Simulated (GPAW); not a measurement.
# AgB2: convergence and level of theory in optics, part 2 of 2

How far do the settings move the optical read-outs of AgB2?

GPAW 26.7.0; DFT, PBE, plane-wave PAW (GPAW data sets), scalar-relativistic, RPA, optical limit.

So far. Step 4 (Dielectric function, RPA): The most distinct maxima of the Im ε (E ∥ x) lie at 1.38 and 7.21 eV, the highest at 1.38 eV.  Step 5 (Carrier damping, 0.4 eV): The most distinct maxima of the Im ε (base run) lie at 1.38 and 7.21 eV, the highest at 1.38 eV. 

**7. Tetrahedron sum (continued)**

The Im ε has structure finer than the step of the table below, so its rows give means over 1 eV, whole bins alone (the curve runs from 0.305 to 25.0 eV). Peaks (eV: height): base run 1.4: 11.6, 7.2: 10.4; tetrahedron sum 7.3: 10.9.

The runs together. Table of Im ε by photon energy; means over each step:

```csv
photon energy (eV),base run,tetrahedron sum
1,13.2,11.5
2,6.41,4.88
3,2.65,2.04
4,2.70,2.07
5,3.00,2.86
6,5.36,5.46
7,9.39,9.76
8,9.03,9.34
9,6.90,7.11
10,5.69,5.84
11,4.61,4.76
12,3.79,3.91
13,3.91,3.92
14,2.92,2.90
15,1.98,2.00
16,1.71,1.73
17,1.44,1.48
18,1.09,1.10
19,0.847,0.892
20,0.676,0.672
21,0.519,0.506
22,0.493,0.472
23,0.426,0.418
24,0.397,0.381
```

**8. Coarser mesh, 12×12×12**

A change of the response mesh tests the sum over the zone.

This step: DFT, PBE, plane-wave PAW (GPAW data sets), scalar-relativistic, bands at fixed density (GPAW 26.7.0).

Contents of nscf.py:

```python
from ase.dft.bandgap import bandgap
from gpaw import GPAW, FermiDirac

calc = GPAW('gs.gpw').fixed_density(kpts={'size': (12, 12, 12), 'gamma': True}, nbands=33, convergence={'bands': 27},
                                    occupations=FermiDirac(0.05), txt='nscf.txt')
print('gap (eV)', bandgap(calc, output=None)[0])
print('direct gap (eV)', bandgap(calc, direct=True, output=None)[0])
print('top band over the Fermi level (eV)', min(calc.get_eigenvalues(kpt=k)[26] for k in range(len(calc.get_ibz_k_points()))) - calc.get_fermi_level())
calc.write('full.gpw', mode='all')
```

Started as:

```
OMP_NUM_THREADS=1 python nscf.py
```

Numbers of over 12 decimals in the logs are rounded to 6 here.

What it wrote:

```text
Diagonalizing LCAO Hamiltonian
Converting LCAO to pw mode
convergence criteria:
- Maximum integral of absolute [eigenst]ate change: 4e-08 eV^2 / valence electron
maximum number of iterations: 150

SCF iterations
|iter     |      energy | eigst |  dens |
|iter:   1||             | +2.59 |       |
|iter:   2||             | +0.74 |       |
|iter:   3||             | -1.04 |       |
|iter:   4||             | -2.65 |       |
|iter:   5||             | -4.19 |       |
|iter:   6||             | -5.82 |       |
|iter:   7||             | -7.16 |       |
|iter:   8||             | -7.84c|       |
SCF steps: 8
  __  _  _
 | _ |_)|_||  |
 |__||  | ||/\| - 26.7.0

Versions:
  Python: 3.12.14
  ASE:    3.29.0
  Numpy:  2.5.5
  Scipy:  1.18.1
  Libxc:  7.0.0

Input parameters:
  mode=PW(ecut=500.0),
  convergence={'bands': 27},
  gpts=array([16, 16, 18]),
  kpts=MonkhorstPack(size=(12, 12, 12), gamma=True),
  maxiter=150,
  nbands=33,
  occupations=Occupations(name='fermi-dirac', width=0.05, fixmagmom=False),
  parallel={},
  xc=XC(name='PBE')

--- standard output ---
gap (eV) 0.0
direct gap (eV) 0.0
top band over the Fermi level (eV) 28.559202
```

It took 41 s on 1 thread of Arm Neoverse V1, shared host; peak memory 0.2 GiB.

**9. Dielectric function on the coarser mesh, 12×12×12**

This step: DFT, PBE, plane-wave PAW (GPAW data sets), scalar-relativistic, RPA, optical limit (GPAW 26.7.0).

Contents of df.py:

```python
from gpaw.response.df import DielectricFunction

df = DielectricFunction('full.gpw', frequencies={'type': 'nonlinear', 'domega0': 0.03, 'omega2': 8},
                        ecut=50,
                        eta=0.2,
                        nbands=27,
                        rate=0.03,
                        txt='df.txt')
for direction in ['x']:
    df.get_dielectric_function(xc='RPA', direction=direction, filename=f'df_{direction}.csv')
```

Started as:

```
OMP_NUM_THREADS=1 python df.py
```

What it wrote:

```text
Using integrator: PointIntegrator
NonLinearFrequencyDescriptor(from 0.000 to 91.912 eV, 533 points)
Nonperiodic BCs:  [False False False]
Using integrator: PointIntegrator
NonLinearFrequencyDescriptor(from 0.000 to 91.912 eV, 533 points)
Nonperiodic BCs:  [False False False]
Using integrator: PointIntegrator

Calculating chi0 body with:
    Ground state adapter containing:
    Number of spins: 1
    Number of kpoints: 1728
    Number of irreducible kpoints: 133
    Number of completely occupied states: 10
    Number of partially occupied states: 13

[...]
Integral kind: spectral function wings

Calculating drude chi0 with:
    Number of frequency points:533
    Plasma frequency decay rate: 0.03 eV

    Ground state adapter containing:
    Number of spins: 1
    Number of kpoints: 1728
    Number of irreducible kpoints: 133
    Number of completely occupied states: 10
    Number of partially occupied states: 13

Symmetries of q_c:
    Direct symmetries (Uq -> q): 24
    Indirect symmetries (TUq -> q): 0
In total 24 allowed symmetries.

133 groups of equivalent kpoints. 92.303241% reduction.

Integral kind: intraband
Plasma frequency:
[[6.41+0.j 0.  +0.j 0.  +0.j]
 [0.  +0.j 6.41+0.j 0.  +0.j]
 [0.  +0.j 0.  +0.j 7.07-0.j]]
```

It took 10 s on 1 thread; peak memory 0.23 GiB.

The sum runs over mesh points 0.20 Å⁻¹ apart with no interpolation, so peaks are partly noise of the mesh, and the Drude plasma energy, a sum over the Fermi surface, isn't converged.

The Im ε has structure finer than the step of the table below, so its rows give means over 1 eV, whole bins alone (the curve runs from 0.305 to 25.0 eV). Peaks (eV: height): base run 1.4: 11.6, 7.2: 10.4; dielectric function on the coarser mesh, 12×12×12 1.8: 8.42, 3.5: 3.54, 7.3: 11.3, 8.3: 9.60.

The runs together. The Im ε by photon energy; means over each step:

| photon energy (eV) | base run | dielectric function on the coarser mesh, 12×12×12 |
| --- | --- | --- |
| 1 | 13.2 | 9.58 |
| 2 | 6.41 | 5.77 |
| 3 | 2.65 | 3.01 |
| 4 | 2.70 | 2.48 |
| 5 | 3.00 | 3.14 |
| 6 | 5.36 | 5.37 |
| 7 | 9.39 | 9.70 |
| 8 | 9.03 | 8.97 |
| 9 | 6.90 | 6.86 |
| 10 | 5.69 | 5.59 |
| 11 | 4.61 | 4.68 |
| 12 | 3.79 | 3.70 |
| 13 | 3.91 | 3.95 |
| 14 | 2.92 | 2.92 |
| 15 | 1.98 | 1.97 |
| 16 | 1.71 | 1.72 |
| 17 | 1.44 | 1.42 |
| 18 | 1.09 | 1.07 |
| 19 | 0.847 | 0.893 |
| 20 | 0.676 | 0.642 |
| 21 | 0.519 | 0.533 |
| 22 | 0.493 | 0.499 |
| 23 | 0.426 | 0.416 |
| 24 | 0.397 | 0.385 |

**10. Results**

**Reading.** The carriers' damping of 0.03 eV is typed, not computed; it shapes the response at the lowest energies. In this version of GPAW the matrix elements of the optical limit are incomplete, which can lower ε − 1 by up to a tenth where first-row anions or d states rule, and shift it by more in d metals. GPAW's carrier term has the form −ωp²/(ω + i·rate)², which damps like twice the rate and fails at low energy, so the curves leave the lowest energies out. In the base run the sum runs over mesh points 0.13 Å⁻¹ apart with no interpolation, so peaks are partly noise of the mesh, and the Drude plasma energy, a sum over the Fermi surface, isn't converged.

[Machine, clock and banner lines and Python warnings are left out of the logs.]

[Logs are printed without paths, hosts, clocks, repeated set-up lines and the standing remarks that a program may print on its own settings, such as how far it seeks lower states.]

[Hosts, paths, dates, database ids (printed as entryN), source tags and the programs' standing remarks are cut or masked in the printed files.]
